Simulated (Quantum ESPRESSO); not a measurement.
# Be2C (Fm-3m): a volume series of phonon spectra, part 3 of 10

Wanted: mode Grüneisen parameters of Be2C and a free-energy fit over volumes.

Measurements to reproduce:
- heat capacity C_P per formula unit 43.3 J/mol/K near room temperature (given in “High-Throughput Prediction of Finite-Temperature Properties using the Quasi-Harmonic Approximation”, 2016, arXiv:1603.06924)

Quantum ESPRESSO 7.5; DFT PBE+D3(BJ), scalar-relativistic, plane waves, GBRV ultrasoft pseudopotentials.

So far. Step 2 (A first coarse run): The start is under -7.3 GPa at this level and looks like an insulator or semiconductor on this mesh. Step 3 (Relaxation): After the last step pw.x solved the final cell once more on a basis chosen for it, which moves the energy without moving the atoms.

The database entry behind the starting cell differs from later determinations by our own check (0.1 to 0.3 % short, probably kX units), so it need not match the best structure at ambient conditions.

## (4) Self-consistent run

A tight ground state at this cell gives the energy of this member; its pressure is the stress at this cutoff, which can carry an offset from the finite basis.

Input file scf.in:

```
&CONTROL
  calculation = 'scf'
  prefix      = 'x'
  outdir      = './tmp'
  pseudo_dir  = './pseudo'
  tprnfor     = .true.
  tstress     = .true.
/
&SYSTEM
  ibrav           = 0
  nat             = 3
  ntyp            = 2
  ecutwfc         = 45.0
  ecutrho         = 270.0
  occupations     = 'fixed'
  nbnd            = 8
  vdw_corr        = 'grimme-d3'
  dftd3_version   = 4
  dftd3_threebody = .false.
/
&ELECTRONS
  conv_thr         = 1.0d-12
  mixing_beta      = 0.7
  electron_maxstep = 100
/
ATOMIC_SPECIES
 Be      9.0122  Be.upf
 C      12.0110  C.upf
CELL_PARAMETERS angstrom
     0.000000000    2.138897177    2.138897177
     2.138897177    0.000000000    2.138897177
     2.138897177    2.138897177    0.000000000
ATOMIC_POSITIONS crystal
 Be     0.250000000   0.250000000   0.250000000
 Be     0.750000000   0.750000000   0.750000000
 C      0.000000000   0.000000000   0.000000000
K_POINTS automatic
 12 12 12 0 0 0
```

The run is started by

```sh
$ OMP_NUM_THREADS=1 mpirun -n 4 pw.x -nk 4 -in scf.in > scf.out
```

What it wrote:

```text
[banner, memory and clock lines left out]
Program PWSCF v.7.5

     Message from routine setup:
     using ibrav=0 with symmetry is DISCOURAGED, use correct ibrav instead

     G-vector sticks info

     bravais-lattice index     =            0
     lattice parameter (alat)  =       5.7162  a.u.
     unit-cell volume          =     132.0676 (a.u.)^3
     number of atoms/cell      =            3
     number of atomic types    =            2
     number of electrons       =        12.00
     number of Kohn-Sham states=            8
     kinetic-energy cutoff     =      45.0000  Ry
     charge density cutoff     =     270.0000  Ry
     scf convergence threshold =      1.0E-12
     mixing beta               =       0.7000
     number of iterations used =            8  plain     mixing
     Exchange-correlation= SLA  PW   PBE  PBE
                           (   1   4   3   4   0   0   0)

     celldm(1)=   5.716152  celldm(2)=   0.000000  celldm(3)=   0.000000
     celldm(4)=   0.000000  celldm(5)=   0.000000  celldm(6)=   0.000000

     crystal axes: (cart. coord. in units of alat)
               a(1) = (   0.000000   0.707107   0.707107 )
               a(2) = (   0.707107   0.000000   0.707107 )
               a(3) = (   0.707107   0.707107   0.000000 )

     reciprocal axes: (cart. coord. in units 2 pi/alat)
               b(1) = ( -0.707107  0.707107  0.707107 )
               b(2) = (  0.707107 -0.707107  0.707107 )
               b(3) = (  0.707107  0.707107 -0.707107 )

     PseudoPot. # 1 for Be read from file:
     ./pseudo/Be.upf
     Pseudo is Ultrasoft, Zval =  4.0
     Using radial grid of  769 points,  6 beta functions with:
                l(1) =   0
                l(2) =   0
                l(3) =   0
                l(4) =   1
                l(5) =   1
                l(6) =   2
     Q(r) pseudized with 10 coefficients,  rinner =    1.000   1.000   1.000
                                                       1.000   1.000

     PseudoPot. # 2 for C  read from file:
     ./pseudo/C.upf
     Pseudo is Ultrasoft + core correction, Zval =  4.0
     Using radial grid of  721 points,  4 beta functions with:
                l(1) =   0
                l(2) =   0
                l(3) =   1
                l(4) =   1
     Q(r) pseudized with  8 coefficients,  rinner =    1.100   1.100   1.100

     atomic species   valence    mass     pseudopotential
     Be                4.00     9.01220     Be( 1.00)
     C                 4.00    12.01100     C ( 1.00)

     48 Sym. Ops., with inversion, found

   Cartesian axes

     site n.     atom                  positions (alat units)
         1        Be     tau(   1) = (   0.3535534   0.3535534   0.3535534  )
         2        Be     tau(   2) = (   1.0606602   1.0606602   1.0606602  )
         3        C      tau(   3) = (   0.0000000   0.0000000   0.0000000  )

     DFT-D3 Dispersion Correction (no 3-body):
       Reference C6 values for interpolation:

         atom   Coordination number   C6
         Be         0.000           514.97
         Be         0.981           271.69
         Be         1.970           110.27
         C          0.000            98.23
         C          0.987            86.49
         C          1.998            58.72
         C          2.999            51.56
         C          3.984            36.41

       Values used:

         atom   Coordination number  R0_AB[au]  C6      C8
         Be        10.373            2.927    110.27   4913.22
         Be        10.373            2.927    110.27   4913.22
         C          7.902            2.750     36.41   1053.14

         Molecular C6 ( Ry / a.u.^6 ) =       716.56

     number of k points=    72
                       cart. coord. in units 2pi/alat
        k(    1) = (   0.0000000   0.0000000   0.0000000), wk =   0.0011574
        k(    2) = (   0.0589256   0.0589256  -0.0589256), wk =   0.0092593
        k(    3) = (   0.1178511   0.1178511  -0.1178511), wk =   0.0092593
        k(    4) = (   0.1767767   0.1767767  -0.1767767), wk =   0.0092593
        k(    5) = (   0.2357023   0.2357023  -0.2357023), wk =   0.0092593
        k(    6) = (   0.2946278   0.2946278  -0.2946278), wk =   0.0092593
        k(    7) = (  -0.3535534  -0.3535534   0.3535534), wk =   0.0046296
        k(    8) = (   0.1178511   0.0000000  -0.0000000), wk =   0.0069444
        k(    9) = (   0.1767767   0.0589256  -0.0589256), wk =   0.0277778
        k(   10) = (   0.2357023   0.1178511  -0.1178511), wk =   0.0277778
        k(   11) = (   0.2946278   0.1767767  -0.1767767), wk =   0.0277778
        k(   12) = (   0.3535534   0.2357023  -0.2357023), wk =   0.0277778
        k(   13) = (  -0.2946278  -0.4124790   0.4124790), wk =   0.0277778
        k(   14) = (  -0.2357023  -0.3535534   0.3535534), wk =   0.0277778
        k(   15) = (  -0.1767767  -0.2946278   0.2946278), wk =   0.0277778
        k(   16) = (  -0.1178511  -0.2357023   0.2357023), wk =   0.0277778
[...]
k(   65) = (  -0.2357023  -0.4714045   0.7071068), wk =   0.0277778
        k(   66) = (  -0.1767767  -0.4124790   0.6481812), wk =   0.0555556
        k(   67) = (  -0.1178511  -0.3535534   0.5892557), wk =   0.0277778
        k(   68) = (  -0.1178511  -0.4714045   0.7071068), wk =   0.0277778
        k(   69) = (  -0.0589256  -0.4124790   0.6481812), wk =   0.0555556
        k(   70) = (   0.0000000  -0.3535534   0.5892557), wk =   0.0277778
        k(   71) = (  -0.7071068   0.2357023   0.0000000), wk =   0.0138889
        k(   72) = (  -0.7071068   0.3535534   0.0000000), wk =   0.0069444

     Dense  grid:     9841 G-vectors     FFT dimensions: (  30,  30,  30)

     Smooth grid:     5329 G-vectors     FFT dimensions: (  25,  25,  25)

     Initial potential from superposition of free atoms

     starting charge      11.9996, renormalised to      12.0000
     Starting wfcs are   14 randomized atomic wfcs

     per-process dynamical memory:    20.0 Mb

     Self-consistent Calculation

     iteration #  1     ecut=    45.00 Ry     beta= 0.70
     Davidson diagonalization with overlap
     ethr =  1.00E-02,  avg # of iterations =  2.0

     total energy              =     -68.01157620 Ry
     estimated scf accuracy    <       0.26292420 Ry

     iteration #  2     ecut=    45.00 Ry     beta= 0.70
     Davidson diagonalization with overlap
     ethr =  2.19E-03,  avg # of iterations =  2.1

     total energy              =     -68.09186940 Ry
     estimated scf accuracy    <       0.08920225 Ry

     iteration #  3     ecut=    45.00 Ry     beta= 0.70
     Davidson diagonalization with overlap
[...]
iteration # 14     ecut=    45.00 Ry     beta= 0.70
     Davidson diagonalization with overlap
     ethr =  1.00E-13,  avg # of iterations =  1.0

     End of self-consistent calculation

          k = 0.0000 0.0000 0.0000 (   645 PWs)   bands (ev):

   -88.8467 -88.8042  -4.7851  10.4944  10.4944  10.4944  14.7177  14.7177

          k = 0.0589 0.0589-0.0589 (   667 PWs)   bands (ev):

   -88.8460 -88.8050  -4.6721   9.4951  10.2668  10.2668  15.0499  15.0499

          k = 0.1179 0.1179-0.1179 (   661 PWs)   bands (ev):

   -88.8438 -88.8071  -4.3359   7.5763   9.7811   9.7811  15.7185  15.7185

          k = 0.1768 0.1768-0.1768 (   664 PWs)   bands (ev):

   -88.8403 -88.8103  -3.7872   5.5607   9.2931   9.2931  16.1057  16.1057

          k = 0.2357 0.2357-0.2357 (   658 PWs)   bands (ev):

   -88.8358 -88.8146  -3.0589   3.7095   8.9170   8.9170  15.9845  15.9845

          k = 0.2946 0.2946-0.2946 (   667 PWs)   bands (ev):

   -88.8306 -88.8196  -2.2675   2.2217   8.6875   8.6875  15.7133  15.7133

          k =-0.3536-0.3536 0.3536 (   652 PWs)   bands (ev):

   -88.8251 -88.8250  -1.8365   1.5553   8.6112   8.6112  15.5944  15.5944

          k = 0.1179 0.0000-0.0000 (   669 PWs)   bands (ev):

   -88.8457 -88.8053  -4.6347   9.7767   9.7767  10.0022  14.8282  15.5855

          k = 0.1768 0.0589-0.0589 (   672 PWs)   bands (ev):

   -88.8441 -88.8068  -4.3735   8.2105   9.1710   9.8643  15.1859  16.3774

          k = 0.2357 0.1179-0.1179 (   666 PWs)   bands (ev):

   -88.8411 -88.8096  -3.8960   6.2502   8.6595   9.4818  15.6845  16.9187

          k = 0.2946 0.1768-0.1768 (   666 PWs)   bands (ev):

   -88.8370 -88.8134  -3.2255   4.3614   8.3277   8.9912  15.6854  16.8980

          k = 0.3536 0.2357-0.2357 (   673 PWs)   bands (ev):

   -88.8322 -88.8181  -2.4381   2.7463   8.2017   8.5325  15.5026  16.5387

          k =-0.2946-0.4125 0.4125 (   668 PWs)   bands (ev):

   -88.8269 -88.8232  -1.8177   1.7411   8.1799   8.2785  15.4908  16.1952

          k =-0.2357-0.3536 0.3536 (   670 PWs)   bands (ev):

   -88.8286 -88.8216  -1.9689   1.9687   7.9801   8.5381  15.7224  16.0416

          k =-0.1768-0.2946 0.2946 (   669 PWs)   bands (ev):

   -88.8338 -88.8165  -2.7029   3.2365   7.9647   8.9476  16.0856  16.1370

          k =-0.1179-0.2357 0.2357 (   664 PWs)   bands (ev):

   -88.8384 -88.8121  -3.4671   4.9615   8.1514   9.4583  16.1163  16.5215

          k =-0.0589-0.1768 0.1768 (   671 PWs)   bands (ev):

[...]
k =-0.0000-0.1179 0.1179 (   672 PWs)   bands (ev):

[...]
k = 0.2357 0.0000-0.0000 (   673 PWs)   bands (ev):

[...]
k = 0.2946 0.0589-0.0589 (   667 PWs)   bands (ev):

[...]
k = 0.3536 0.1179-0.1179 (   675 PWs)   bands (ev):

[...]
k = 0.4125 0.1768-0.1768 (   675 PWs)   bands (ev):

[...]
k =-0.2357-0.4714 0.4714 (   678 PWs)   bands (ev):

[...]
k =-0.1768-0.4125 0.4125 (   675 PWs)   bands (ev):

[...]
k =-0.1179-0.3536 0.3536 (   672 PWs)   bands (ev):

[...]
k =-0.0589-0.2946 0.2946 (   666 PWs)   bands (ev):

[...]
k = 0.0000-0.2357 0.2357 (   662 PWs)   bands (ev):

[...]
k = 0.3536 0.0000 0.0000 (   681 PWs)   bands (ev):

[...]
k = 0.4125 0.0589-0.0589 (   669 PWs)   bands (ev):

[...]
k = 0.4714 0.1179-0.1179 (   671 PWs)   bands (ev):

[...]
k =-0.1768-0.5303 0.5303 (   678 PWs)   bands (ev):

[...]
k =-0.1179-0.4714 0.4714 (   685 PWs)   bands (ev):

[...]
k =-0.0589-0.4125 0.4125 (   678 PWs)   bands (ev):

[...]
k = 0.0000-0.3536 0.3536 (   670 PWs)   bands (ev):

[...]
k = 0.4714 0.0000-0.0000 (   680 PWs)   bands (ev):

[...]
k = 0.5303 0.0589-0.0589 (   678 PWs)   bands (ev):

[...]
k =-0.1179-0.5893 0.5893 (   674 PWs)   bands (ev):

[...]
k =-0.0589-0.5303 0.5303 (   680 PWs)   bands (ev):

[...]
k = 0.5893 0.0000-0.0000 (   676 PWs)   bands (ev):

[...]
k = 0.0000-0.5893 0.5893 (   678 PWs)   bands (ev):

[...]
k =-0.7071 0.0000 0.0000 (   692 PWs)   bands (ev):

[...]
k = 0.2357 0.1179 0.0000 (   675 PWs)   bands (ev):

[...]
k = 0.2946 0.1768-0.0589 (   666 PWs)   bands (ev):

[...]
k = 0.3536 0.2357-0.1179 (   669 PWs)   bands (ev):

[...]
k = 0.3536 0.1179 0.0000 (   668 PWs)   bands (ev):

[...]
k = 0.4125 0.1768-0.0589 (   672 PWs)   bands (ev):

[...]
k = 0.0000-0.2357 0.3536 (   667 PWs)   bands (ev):

[...]
k = 0.4714 0.1179-0.0000 (   673 PWs)   bands (ev):

[...]
k =-0.1179-0.5893 0.7071 (   674 PWs)   bands (ev):

[...]
k =-0.0589-0.5303 0.6482 (   681 PWs)   bands (ev):

[...]
k =-0.0000-0.4714 0.5893 (   684 PWs)   bands (ev):

[...]
k =-0.7071 0.1179-0.0000 (   674 PWs)   bands (ev):

[...]
k =-0.2357-0.4714 0.7071 (   670 PWs)   bands (ev):

   -88.8321 -88.8180  -2.0522   4.0332   5.6188   7.0439  15.5803  17.7999

          k =-0.1768-0.4125 0.6482 (   675 PWs)   bands (ev):

   -88.8287 -88.8214  -1.4034   3.2076   5.3341   6.3976  15.8889  18.0358

          k =-0.1179-0.3536 0.5893 (   682 PWs)   bands (ev):

   -88.8250 -88.8250  -1.0859   2.7811   5.3616   6.0852  15.9845  17.9292

          k =-0.1179-0.4714 0.7071 (   676 PWs)   bands (ev):

   -88.8295 -88.8205  -1.2159   3.7437   5.1530   5.4166  14.8506  18.1956

          k =-0.0589-0.4125 0.6482 (   679 PWs)   bands (ev):

   -88.8268 -88.8231  -0.8661   3.5075   4.6323   5.2692  15.6280  19.0903

          k = 0.0000-0.3536 0.5893 (   682 PWs)   bands (ev):

   -88.8259 -88.8240  -0.9521   3.3443   4.6036   5.6976  16.0933  18.5416

          k =-0.7071 0.2357 0.0000 (   682 PWs)   bands (ev):

   -88.8285 -88.8214  -0.8336   4.0090   4.3830   4.9939  14.6086  18.3373

          k =-0.7071 0.3536 0.0000 (   684 PWs)   bands (ev):

   -88.8250 -88.8250  -0.7358   4.0377   4.4666   4.4666  16.3109  18.9325

     highest occupied, lowest unoccupied level (ev):    10.4944   11.6837

!    total energy              =     -68.10488212 Ry
     estimated scf accuracy    <          5.5E-13 Ry

     The total energy is the sum of the following terms:
     one-electron contribution =     -26.45120523 Ry
     hartree contribution      =      10.32921865 Ry
     xc contribution           =     -14.02506774 Ry
     ewald contribution        =     -37.88644825 Ry
     DFT-D3 Dispersion         =      -0.07137955 Ry

     convergence has been achieved in  14 iterations

     Forces acting on atoms (cartesian axes, Ry/au):

     atom    1 type  1   force =    -0.00000000    0.00000000    0.00000000
     atom    2 type  1   force =     0.00000000   -0.00000000    0.00000000
     atom    3 type  2   force =     0.00000000    0.00000000   -0.00000000

     Total force =     0.000000     Total SCF correction =     0.000000

     Computing stress (Cartesian axis) and pressure

          total   stress  (Ry/bohr**3)                   (kbar)     P=       -0.49
  -0.00000330  -0.00000000   0.00000000           -0.49       -0.00        0.00
  -0.00000000  -0.00000330   0.00000000           -0.00       -0.49        0.00
   0.00000000  -0.00000000  -0.00000330            0.00       -0.00       -0.49

     XML data file, charge density, pseudopotentials, collected wavefunctions
```

The job ended after 2.7 s (4 MPI ranks of Arm Neoverse V2, shared host).

On a basis chosen for the relaxed cell the pressure is -0.049 GPa, small enough for phonons.

## (5) Ph1.000 field d3hess

Input file d3hess.in:

```
&INPUT
  prefix = 'x'
  outdir = './tmp'
  step   = 0.001
/
```

The run is started by

```sh
$ d3hess.x -in d3hess.in > d3hess.out
```

What it wrote:

```text
[banner, memory and clock lines left out]
Program d3hess v.7.5

     ./tmp/x.save/

     IMPORTANT: XC functional enforced from input :
     Exchange-correlation= PBE
                           (   1   4   3   4   0   0   0)
     Any further DFT definition will be discarded
     Please, verify this is what you really want

     G-vector sticks info

     Differentiation step:           0.001000000000
     DFT-D3 version:    4
     DFT-D3 threebody: F
     Using a general (and memory consuming) algorithm for any q

 |G(force)| =   2.3135991242717119E-002  supercell gradient
 |G(force)| =   3.1007352976227601E-008  supercell gradient for atoms in the unit cell
 |G(force)| =   3.1007352976227601E-008  unit cell gradient

     Number of images for CN:    9   9   9

     Number of images for VdW:   21  21  21

     DFT-D3 dispersion forces in the unit cell:
     atom    1 type  1   force =    -0.00000001   -0.00000001   -0.00000001
     atom    2 type  1   force =     0.00000001    0.00000001    0.00000001
     atom    3 type  2   force =    -0.00000000   -0.00000000   -0.00000000

     Number of cells replicated along each semiaxis:   21  21  21

     Number of cells used for Hessian allocations:   21  21  21
     Number of cells in the supercell (Hessian):     79507
     Number of atoms in the supercell (Hessian):    238521
     Hessian allocation dimensions:   6440067

     Three body terms in DFT-D3 disabled for Hessian calculation
     Displacement step:    1   1  -1

 |G(force)| =   2.4704369737729055E-002  supercell gradient
 |G(force)| =   9.9227731990929654E-008  supercell gradient for atoms in the unit cell
 |G(force)| =   9.9227731990929654E-008  unit cell gradient
     Displacement step:    1   1   1

 |G(force)| =   2.4704425968147731E-002  supercell gradient
 |G(force)| =   7.4593113337075476E-008  supercell gradient for atoms in the unit cell
 |G(force)| =   7.4593113337075476E-008  unit cell gradient
 |H(unit cell)| =   1.5713386852815650E-007
     Displacement step:    1   2  -1

 |G(force)| =   2.4704369737729274E-002  supercell gradient
 |G(force)| =   9.9227731993041228E-008  supercell gradient for atoms in the unit cell
 |G(force)| =   9.9227731993041228E-008  unit cell gradient
     Displacement step:    1   2   1

 |G(force)| =   2.4704425968147495E-002  supercell gradient
 |G(force)| =   7.4593113331526589E-008  supercell gradient for atoms in the unit cell
 |G(force)| =   7.4593113331526589E-008  unit cell gradient
 |H(unit cell)| =   1.5713386853667241E-007
     Displacement step:    1   3  -1

 |G(force)| =   2.4704369737728982E-002  supercell gradient
 |G(force)| =   9.9227731999813640E-008  supercell gradient for atoms in the unit cell
 |G(force)| =   9.9227731999813640E-008  unit cell gradient
     Displacement step:    1   3   1

 |G(force)| =   2.4704425968147446E-002  supercell gradient
 |G(force)| =   7.4593113330009209E-008  supercell gradient for atoms in the unit cell
 |G(force)| =   7.4593113330009209E-008  unit cell gradient
 |H(unit cell)| =   1.5713386853070990E-007
     Displacement step:    2   1  -1

 |G(force)| =   2.3135740655254328E-002  supercell gradient
 |G(force)| =   8.2561631507262588E-008  supercell gradient for atoms in the unit cell
 |G(force)| =   8.2561631507262588E-008  unit cell gradient
     Displacement step:    2   1   1

 |G(force)| =   2.3136435620343256E-002  supercell gradient
 |G(force)| =   9.5243382030543860E-008  supercell gradient for atoms in the unit cell
 |G(force)| =   9.5243382030543860E-008  unit cell gradient
 |H(unit cell)| =   1.5713384075118885E-007
     Displacement step:    2   2  -1

 |G(force)| =   2.3135740655254380E-002  supercell gradient
 |G(force)| =   8.2561631510807924E-008  supercell gradient for atoms in the unit cell
 |G(force)| =   8.2561631510807924E-008  unit cell gradient
     Displacement step:    2   2   1

 |G(force)| =   2.3136435620343392E-002  supercell gradient
 |G(force)| =   9.5243382029095103E-008  supercell gradient for atoms in the unit cell
 |G(force)| =   9.5243382029095103E-008  unit cell gradient
 |H(unit cell)| =   1.5713384075462516E-007
     Displacement step:    2   3  -1

 |G(force)| =   2.3135740655254245E-002  supercell gradient
 |G(force)| =   8.2561631507587809E-008  supercell gradient for atoms in the unit cell
 |G(force)| =   8.2561631507587809E-008  unit cell gradient
     Displacement step:    2   3   1

 |G(force)| =   2.3136435620343249E-002  supercell gradient
 |G(force)| =   9.5243382030961818E-008  supercell gradient for atoms in the unit cell
 |G(force)| =   9.5243382030961818E-008  unit cell gradient
 |H(unit cell)| =   1.5713384075221874E-007
     Displacement step:    3   1  -1

 |G(force)| =   2.1284094896725513E-002  supercell gradient
 |G(force)| =   7.8959793544547043E-008  supercell gradient for atoms in the unit cell
 |G(force)| =   7.8959793544547043E-008  unit cell gradient
     Displacement step:    3   1   1

 |G(force)| =   2.1284481210677247E-002  supercell gradient
 |G(force)| =   8.2944244601261550E-008  supercell gradient for atoms in the unit cell
 |G(force)| =   8.2944244601261550E-008  unit cell gradient
 |H(unit cell)| =   1.4514568604944480E-007
     Displacement step:    3   2  -1

 |G(force)| =   2.1284094896725229E-002  supercell gradient
 |G(force)| =   7.8959793546959195E-008  supercell gradient for atoms in the unit cell
 |G(force)| =   7.8959793546959195E-008  unit cell gradient
     Displacement step:    3   2   1

 |G(force)| =   2.1284481210677497E-002  supercell gradient
 |G(force)| =   8.2944244602630381E-008  supercell gradient for atoms in the unit cell
 |G(force)| =   8.2944244602630381E-008  unit cell gradient
 |H(unit cell)| =   1.4514568605038405E-007
     Displacement step:    3   3  -1

 |G(force)| =   2.1284094896725642E-002  supercell gradient
 |G(force)| =   7.8959793547528321E-008  supercell gradient for atoms in the unit cell
 |G(force)| =   7.8959793547528321E-008  unit cell gradient
     Displacement step:    3   3   1

 |G(force)| =   2.1284481210677501E-002  supercell gradient
 |G(force)| =   8.2944244601369904E-008  supercell gradient for atoms in the unit cell
 |G(force)| =   8.2944244601369904E-008  unit cell gradient
 |H(unit cell)| =   1.4514568604114782E-007

     Writing Hessian on file: ./tmp/x.hess

Note: The following floating-point exceptions are signalling: IEEE_UNDERFLOW_FLAG
```

It took 4 s on 1 thread.

(Part 3 of 10 ends here.)

[Logs are printed without paths, hosts, clocks, repeated set-up lines and the standing remarks that a program may print on its own settings, such as how far it seeks lower states.]

[Hosts, paths, dates, database ids (printed as entryN), source tags and the programs' standing remarks are cut or masked in the printed files.]

[A step with changed settings may run another functional than the one named; its input shows which.]

[Of the runs on displaced cells, only some may be shown.]
